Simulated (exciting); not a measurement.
# Core excitons at the Cd L₃ edge of CdS (Hawleyite)

Wanted: the near-edge spectrum and the bound core excitons at the Cd L₃ edge of CdS (Hawleyite).

Program: exciting sodium. Level of theory: X-ray absorption, core-level Bethe-Salpeter equation, exchange and statically screened direct term, Tamm-Dancoff, all-electron LAPW+lo PBE. Results are calculated unless marked as measured.

This is a report of a sequence of runs, with most program output left out.

## (1) Set-up

It takes space group F-43m (No. 216, cubic). Conventional cell: a = 5.833 Å, b = 5.833 Å, c = 5.833 Å, α = 90.00°, β = 90.00°, γ = 90.00°. Nearest to Cd lie 4 S at 2.53 Å. S has 4 Cd at 2.53 Å nearest. Farther neighbours and most contacts between anions are not listed.

Structure file:

```cif
data_structure
_symmetry_space_group_name_H-M 'F-43m'
_symmetry_Int_Tables_number 216
_cell_length_a 5.8330
_cell_length_b 5.8330
_cell_length_c 5.8330
_cell_angle_alpha 90.000
_cell_angle_beta 90.000
_cell_angle_gamma 90.000
_cell_volume 198.46
loop_
_atom_site_label
_atom_site_type_symbol
_atom_site_symmetry_multiplicity
_atom_site_Wyckoff_symbol
_atom_site_fract_x
_atom_site_fract_y
_atom_site_fract_z
_atom_site_occupancy
Cd1 Cd 4 a 0.00000 0.00000 0.00000 1
S1 S 4 c 0.25000 0.25000 0.25000 1
```

Differences between curves are given as r.m.s. difference over r.m.s. height.

## (2) Ground state

The species files are the program's own, with muffin-tin radii set in the input.

Input file input.xml:

```
<input>
  <title>CdS</title>
  <structure speciespath="." autormt="false" epslat="1.0e-5">
    <crystal>
      <basevect>0.0000000000 5.5113862415 5.5113862415</basevect>
      <basevect>5.5113862415 0.0000000000 5.5113862415</basevect>
      <basevect>5.5113862415 5.5113862415 0.0000000000</basevect>
    </crystal>
    <species speciesfile="Cd.xml" rmt="2.300">
      <atom coord="0.0000000000 0.0000000000 0.0000000000"/>
    </species>
    <species speciesfile="S.xml" rmt="2.300">
      <atom coord="0.7500000000 0.7500000000 0.7500000000"/>
    </species>
  </structure>
  <groundstate do="fromscratch" xctype="GGA_PBE" ngridk="4 4 4" rgkmax="7" gmaxvr="14" nempty="8" swidth="0.001" maxscl="100" epsengy="1e-5"/>
</input>
```

Run with:

```sh
$ OMP_NUM_THREADS=1 mpirun -n 4 exciting
```

The job ended after 46 s (4 MPI ranks of Arm Neoverse V2, shared host).

The mesh shows a gap of 1.11 eV. Core levels (Dirac, from the valence top):

```csv
atom,level,energy (eV)
Cd,2s1/2,-3930.3
Cd,2p1/2,-3658.5
Cd,2p3/2,-3466.0
Cd,3s1/2,-728.9
Cd,3p1/2,-620.0
Cd,3p3/2,-585.6
Cd,3d3/2,-393.0
Cd,3d5/2,-386.0
Cd,4s1/2,-101.4
```

## (3) A richer basis for the empty states

Each species file gets more local orbitals, built from u and its energy derivative at 0.15 Ha and u at 0.9 Ha.

input.xml is that of step 2.

Input file SPECIES.xml, added lines:

```
<lo l="L">  <!-- L = 0, 1, 2 -->
  <wf matchingOrder="0" trialEnergy="0.1500" searchE="false"/>
  <wf matchingOrder="1" trialEnergy="0.1500" searchE="false"/>
  <wf matchingOrder="0" trialEnergy="0.9000" searchE="false"/>
</lo>
```

Run with:

```sh
$ OMP_NUM_THREADS=1 mpirun -n 4 exciting
```

Elapsed: 12 s, on 4 MPI ranks.

Against the first ground state the total energy moves by -9 meV an atom and the gap by -0.01 eV.

## (4) Screening, kernels and BSE for Cd atom 1

The absorber has 4 S at 2.53 Å (tetrahedral, site symmetry -43m).

input.xml, as its differences from that of step 3:

```diff
@@ -15,3 +15,19 @@
   </structure>
-  <groundstate do="fromscratch" xctype="GGA_PBE" ngridk="4 4 4" rgkmax="7" gmaxvr="14" nempty="8" swidth="0.001" maxscl="100" epsengy="1e-5"/>
+  <groundstate do="skip" xctype="GGA_PBE" ngridk="4 4 4" rgkmax="7" gmaxvr="14" nempty="8" swidth="0.001" maxscl="100" epsengy="1e-5"/>
+  <xs xstype="BSE" ngridk="4 4 4" ngridq="4 4 4" vkloff="0.097 0.273 0.493" rgkmax="7" nempty="23" gqmax="3" lmaxapwwf="5" lmaxemat="3" broad="0.04594" tevout="true">
+    <energywindow intv="126.971 128.588" points="439"/>
+    <screening screentype="full" nempty="42"/>
+    <BSE xas="true" xasspecies="1" xasatom="1" xasedge="L3" bsetype="singlet" nstlxas="1 19"/>
+    <qpointset>
+      <qpoint>0 0 0</qpoint>
+    </qpointset>
+    <plan>
+      <doonly task="xsgeneigvec"/>
+      <doonly task="writepmatxs"/>
+      <doonly task="scrgeneigvec"/>
+      <doonly task="scrwritepmat"/>
+      <doonly task="screen"/>
+      <doonly task="scrcoulint"/>
+    </plan>
+  </xs>
 </input>
```

Input file input.xml for the exchange start (cutoff and plan only):

```
  gqmax="2"
  <plan>
    <doonly task="exccoulint"/>
  </plan>
```

Input file input.xml for the last start (plan only):

```
  <plan>
    <doonly task="bse"/>
  </plan>
```

Run with:

```sh
$ OMP_NUM_THREADS=1 mpirun -n 4 exciting
$ OMP_NUM_THREADS=1 mpirun -n 4 exciting
$ OMP_NUM_THREADS=4 exciting
```

Elapsed: 7.8 min, on 4 MPI ranks.

Wall time by task: xsgeneigvec 2.8 s, writepmatxs 4.5 s, scrgeneigvec 1.8 s, scrwritepmat 1.5 s, screen 44 s, scrcoulint 1.9 min, exccoulint 4.1 min, bse 47 s.

The Cd L₃ spectrum of Cd atom 1 (energy from the Kohn–Sham onset, core level to the lowest empty state found on the meshes used, 3467.05 eV; the ground-state mesh sets it, and the shifted mesh has its lowest transition 0.74 eV above it; Im ε scaled to the maximum of the singlet run; cut below the end of the band set):

```csv
E (eV),Im ε
-9.0,0.03
-8.5,0.03
-8.0,0.03
-7.5,0.03
-7.0,0.04
-6.5,0.04
-6.0,0.04
-5.5,0.05
-5.0,0.05
-4.5,0.06
-4.0,0.06
-3.5,0.07
-3.0,0.08
-2.5,0.10
-2.0,0.12
-1.5,0.14
-1.0,0.17
-0.5,0.23
0.0,0.29
0.5,0.38
1.0,0.48
1.5,0.59
2.0,0.70
2.5,0.78
3.0,0.80
3.5,0.80
4.0,0.79
4.5,0.79
5.0,0.80
5.5,0.81
6.0,0.81
6.5,0.81
7.0,0.83
7.5,0.87
8.0,0.92
8.5,0.94
9.0,0.94
9.5,0.95
10.0,0.97
10.5,0.97
11.0,0.95
11.5,0.93
12.0,0.91
12.5,0.89
13.0,0.87
13.5,0.87
14.0,0.86
14.5,0.84
15.0,0.83
15.5,0.82
16.0,0.83
16.5,0.86
17.0,0.91
17.5,0.96
18.0,0.98
18.5,0.99
19.0,0.99
19.5,1.00
20.0,0.99
20.5,0.96
21.0,0.91
```

Maxima (height): 3.0 eV (0.80), 10.3 eV (0.97) and 19.5 eV (1.00).

The Hamiltonian has 4864 rows. The lowest groups of eigenvalues and the brightest ones, on the scale above (the program counts from the shifted mesh's onset, 0.74 eV higher). Core spinors bring spin-forbidden partners, so dark means forbidden by spin or by symmetry, and the shifted mesh splits states that symmetry would keep together:

```csv
energy (eV),states within 10 meV,relative strength
0.231,4,0.54
0.684,4,0.73
0.962,4,0.41
1.181,4,0.21
1.311,4,0.18
1.441,4,0.085
2.247,4,0.57
7.710,8,0.78
8.188,4,1.00
8.208,4,0.76
17.540,4,0.54
```

## (5) Independent particles

input.xml, as its differences from that of step 4:

```diff
@@ -19,3 +19,3 @@
     <screening screentype="full" nempty="42"/>
-    <BSE xas="true" xasspecies="1" xasatom="1" xasedge="L3" bsetype="singlet" nstlxas="1 19"/>
+    <BSE xas="true" xasspecies="1" xasatom="1" xasedge="L3" bsetype="IP" nstlxas="1 19"/>
     <qpointset>
@@ -24,8 +24,3 @@
     <plan>
-      <doonly task="xsgeneigvec"/>
-      <doonly task="writepmatxs"/>
-      <doonly task="scrgeneigvec"/>
-      <doonly task="scrwritepmat"/>
-      <doonly task="screen"/>
-      <doonly task="scrcoulint"/>
+      <doonly task="bse"/>
     </plan>
```

Run with:

```sh
$ OMP_NUM_THREADS=4 exciting
```

Run time: 1.5 s. Hardware: 4 threads.

Maxima (height): 12.6 eV (0.88); the curve is highest at the end of the window. The spectrum differs from the singlet run by 21 % r.m.s. Moving the earlier curve by +1.9 eV leaves 13 %. The highest maximum lies at 12.6 eV (0.88), against 19.5 eV (1.00).

## (6) Exchange alone

input.xml, as its differences from that of step 5:

```diff
@@ -19,3 +19,3 @@
     <screening screentype="full" nempty="42"/>
-    <BSE xas="true" xasspecies="1" xasatom="1" xasedge="L3" bsetype="IP" nstlxas="1 19"/>
+    <BSE xas="true" xasspecies="1" xasatom="1" xasedge="L3" bsetype="RPA" nstlxas="1 19"/>
     <qpointset>
```

Run with:

```sh
$ OMP_NUM_THREADS=4 exciting
```

The job ended after 64 s (4 threads).

Maxima (height): 12.6 eV (0.88); the curve is highest at the end of the window. The spectrum is that of the independent-particle run within 1 %.

## (7) Coarser mesh

Changed against the first singlet run: k mesh from 4×4×4 to 2×2×2.

input.xml, as its differences from that of step 6:

```diff
@@ -16,6 +16,6 @@
   <groundstate do="skip" xctype="GGA_PBE" ngridk="4 4 4" rgkmax="7" gmaxvr="14" nempty="8" swidth="0.001" maxscl="100" epsengy="1e-5"/>
-  <xs xstype="BSE" ngridk="4 4 4" ngridq="4 4 4" vkloff="0.097 0.273 0.493" rgkmax="7" nempty="23" gqmax="3" lmaxapwwf="5" lmaxemat="3" broad="0.04594" tevout="true">
+  <xs xstype="BSE" ngridk="2 2 2" ngridq="2 2 2" vkloff="0.097 0.273 0.493" rgkmax="7" nempty="23" gqmax="3" lmaxapwwf="5" lmaxemat="3" broad="0.04594" tevout="true">
     <energywindow intv="126.971 128.588" points="439"/>
     <screening screentype="full" nempty="42"/>
-    <BSE xas="true" xasspecies="1" xasatom="1" xasedge="L3" bsetype="RPA" nstlxas="1 19"/>
+    <BSE xas="true" xasspecies="1" xasatom="1" xasedge="L3" bsetype="singlet" nstlxas="1 19"/>
     <qpointset>
@@ -24,3 +24,8 @@
     <plan>
-      <doonly task="bse"/>
+      <doonly task="xsgeneigvec"/>
+      <doonly task="writepmatxs"/>
+      <doonly task="scrgeneigvec"/>
+      <doonly task="scrwritepmat"/>
+      <doonly task="screen"/>
+      <doonly task="scrcoulint"/>
     </plan>
```

Input file input.xml for the exchange start (cutoff and plan only):

```
  gqmax="2"
  <plan>
    <doonly task="exccoulint"/>
  </plan>
```

Input file input.xml for the last start (plan only):

```
  <plan>
    <doonly task="bse"/>
  </plan>
```

Run with:

```sh
$ OMP_NUM_THREADS=1 mpirun -n 4 exciting
$ OMP_NUM_THREADS=1 mpirun -n 4 exciting
$ OMP_NUM_THREADS=4 exciting
```

Run time: 50 s. Hardware: 4 MPI ranks.

These settings are cheaper. Against the singlet run the r.m.s. difference is 4 %. The highest maximum lies at 19.9 eV (1.07), against 19.5 eV (1.00). The first bright state moves from 0.23 to 0.42 eV. The lowest bare transition of this run lies at 1.76 eV, against 0.74. A coarse mesh samples few band energies, and it inflates the long-range part of the attraction.

```csv
E (eV),first run,this run
-9.0,0.03,0.03
-8.0,0.03,0.03
-7.0,0.04,0.04
-6.0,0.04,0.04
-5.0,0.05,0.05
-4.0,0.06,0.07
-3.0,0.08,0.09
-2.0,0.12,0.12
-1.0,0.17,0.18
0.0,0.29,0.31
1.0,0.48,0.48
2.0,0.70,0.70
3.0,0.80,0.78
4.0,0.79,0.76
5.0,0.80,0.81
6.0,0.81,0.85
7.0,0.83,0.87
8.0,0.92,0.94
9.0,0.94,0.94
10.0,0.97,0.93
11.0,0.95,0.91
12.0,0.91,0.91
13.0,0.87,0.87
14.0,0.86,0.84
15.0,0.83,0.84
16.0,0.83,0.87
17.0,0.91,0.93
18.0,0.98,0.99
19.0,0.99,1.05
20.0,0.99,1.07
21.0,0.91,0.95
```

## (8) The levels of theory side by side

```csv
level,curve passes 0.15 (eV),highest maximum (eV),its height
IP,0.6,12.6,0.88
RPA,0.6,12.6,0.88
singlet,-1.3,19.5,1.00
```

```csv
E (eV),IP,RPA,singlet
-9.0,0.02,0.02,0.03
-8.0,0.02,0.02,0.03
-7.0,0.03,0.03,0.04
-6.0,0.03,0.03,0.04
-5.0,0.03,0.03,0.05
-4.0,0.04,0.04,0.06
-3.0,0.05,0.05,0.08
-2.0,0.06,0.06,0.12
-1.0,0.08,0.08,0.17
0.0,0.12,0.12,0.29
1.0,0.18,0.18,0.48
2.0,0.31,0.31,0.70
3.0,0.48,0.48,0.80
4.0,0.59,0.59,0.79
5.0,0.63,0.63,0.80
6.0,0.66,0.66,0.81
7.0,0.67,0.67,0.83
8.0,0.70,0.70,0.92
9.0,0.78,0.78,0.94
10.0,0.82,0.82,0.97
11.0,0.87,0.87,0.95
12.0,0.88,0.88,0.91
13.0,0.88,0.88,0.87
14.0,0.88,0.88,0.86
15.0,0.86,0.86,0.83
16.0,0.83,0.83,0.83
17.0,0.85,0.85,0.91
18.0,0.96,0.96,0.98
19.0,1.05,1.05,0.99
20.0,1.14,1.14,0.99
21.0,1.22,1.22,0.91
```

## (9) Results

```
absorber and edge   : Cd L₃, atom 1
surroundings        : 4 S at 2.53 Å (tetrahedral, site symmetry -43m)
first bright state  : 0.23 eV from the Kohn–Sham onset, on this mesh
highest maximum     : 19.5 eV
cost of the BSE run : 7.8 min on 4 MPI ranks of Arm Neoverse V2, shared host; the last task ran on as many threads
```

**Reading.** Is a core exciton bound? Undecided on this mesh: the first bright state (over 5 % of the brightest) lies at 0.23 eV from the Kohn–Sham onset and at -0.51 eV from the lowest bare transition of its own mesh. Exchange alone changes the independent-particle spectrum by 0.0 % r.m.s. A mesh of 64 points doesn't converge binding energies, and fine structure above the first lines is partly noise of the mesh. The kernel cutoff is low for a compact core orbital, so the effect of exchange is a lower bound. The zero comes from the unshifted 4×4×4 ground-state mesh; it is exact only where the band minimum lies on that mesh. The conduction states carry no spin here, so the exchange coupling to the spinor core hole is only partly held. This core level is treated alone, with no coupling to its spin–orbit partner. The Kohn–Sham onset, 3467 eV, is no photon energy (tabulated edge of the element: 3538 eV): the scale needs a rigid shift. Bands and screening come from semilocal DFT, whose small gap overscreens. Vibrations and energy-dependent lifetimes are left out. The structure is a published determination, not relaxed.

[Logs are printed without paths, hosts, clocks, repeated set-up lines and the standing remarks that a program may print on its own settings, such as how far it seeks lower states.]

[Hosts, paths, dates, database ids (printed as entryN), source tags and the programs' standing remarks are cut or masked in the printed files.]
